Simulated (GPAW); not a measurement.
The O K edge of atom 3 in Rb2O (R-3m), with 6 Rb at 2.80 Å (distorted octahedral, site symmetry -3m), was computed in 2 ways: full core hole (charged cell) and no core hole. Program and functional: GPAW, LDA, Gaussian full width 0.9 eV up to 4 eV, rising linearly to 3.5 eV at 25 eV; cells of 3 and 9 atoms (the run without a hole in the smaller).

Each run is counted from its own lowest empty level or Fermi level and scaled to a mean of 1 over its first 20 eV.

| E (eV) | run 1 | run 2 |
| --- | --- | --- |
| -2.0 | 0.00 | 0.00 |
| -1.0 | 0.00 | 0.00 |
| 0.0 | 0.01 | 0.02 |
| 1.0 | 0.22 | 0.68 |
| 2.0 | 0.43 | 0.92 |
| 3.0 | 0.65 | 0.55 |
| 4.0 | 0.86 | 1.11 |
| 5.0 | 1.50 | 1.14 |
| 6.0 | 1.16 | 1.13 |
| 7.0 | 1.76 | 1.17 |
| 8.0 | 1.96 | 1.89 |
| 9.0 | 1.34 | 1.65 |
| 10.0 | 1.01 | 1.18 |
| 11.0 | 1.21 | 1.19 |
| 12.0 | 1.16 | 1.23 |
| 13.0 | 0.87 | 0.86 |
| 14.0 | 0.90 | 0.90 |
| 15.0 | 0.89 | 0.98 |
| 16.0 | 0.78 | 0.73 |
| 17.0 | 0.81 | 0.60 |
| 18.0 | 0.93 | 0.72 |
| 19.0 | 1.01 | 0.83 |
| 20.0 | 1.06 | 0.87 |
| 21.0 | 1.05 | 0.84 |
| 22.0 | 0.99 | 0.78 |
| 23.0 | 0.95 | 0.73 |
| 24.0 | 0.95 | 0.76 |
| 25.0 | 0.98 | 0.82 |
| 26.0 | 1.04 | 0.83 |
| 27.0 | 1.07 | 0.83 |
| 28.0 | 1.05 | 0.83 |
| 29.0 | 1.02 | 0.82 |
| 30.0 | 1.01 | 0.81 |
| 31.0 | 0.99 | 0.83 |
| 32.0 | 0.92 | 0.83 |

Question: Which run is which?

Run 1: full core hole (charged cell) (area from −2 to 6 eV 4.2, main maxima 1.8 eV (0.46), 5.2 eV (1.55), 7.7 eV (2.01), 11.4 eV (1.25) and 20.3 eV (1.06)). Run 2: no core hole (area from −2 to 6 eV 5.1, main maxima 1.5 eV (1.12), 4.2 eV (1.14), 5.5 eV (1.36), 8.3 eV (1.94) and 11.6 eV (1.29)). With each curve scaled to its own mean, the area from −2 to 6 eV with the hole is 4.2 against 5.1, and the centre of weight from −1 to 20 eV moves by +0.6 eV (first and strongest maxima below 20 eV: 1.5 eV (1.12), 5.5 eV (1.36), 8.3 eV (1.94) and 11.6 eV (1.29) without the hole, 1.8 eV (0.46), 5.2 eV (1.55), 7.7 eV (2.01) and 11.4 eV (1.25) with it): the weight at the onset falls, probably as the absorber's own filled states drop away from the neighbours' empty ones and mix less with them.

Run times and hardware (GPAW, LDA, Rb2O, cutoff 500 eV), all on 2 MPI ranks of Arm Neoverse V2, shared host:

| run | atoms | k-mesh | spectrum's k-mesh | empty bands | core hole | wall time |
| --- | --- | --- | --- | --- | --- | --- |
| SCF | 3 | 7×7×7 | – | – | – | 81 s |
| core-level spectrum | 3 | 7×7×7 | 4×4×4 | 60 | – | 2.2 min |
| core-level spectrum | 9 | 2×2×2 | 3×3×3 | 174 | FCH | 3.7 min |

[Hosts, paths, dates, database ids (printed as entryN), source tags and the programs' standing remarks are cut or masked in the printed files.]

[Lists of maxima count a maximum above −3 eV only where it reaches 4 % of the highest in the window and stands out from its surroundings by 2 % of it (1.5 % where it reaches 55 %); shoulders and weaker maxima are passed over, and of the rest the first, up to two pre-edge ones and the few strongest are named.]
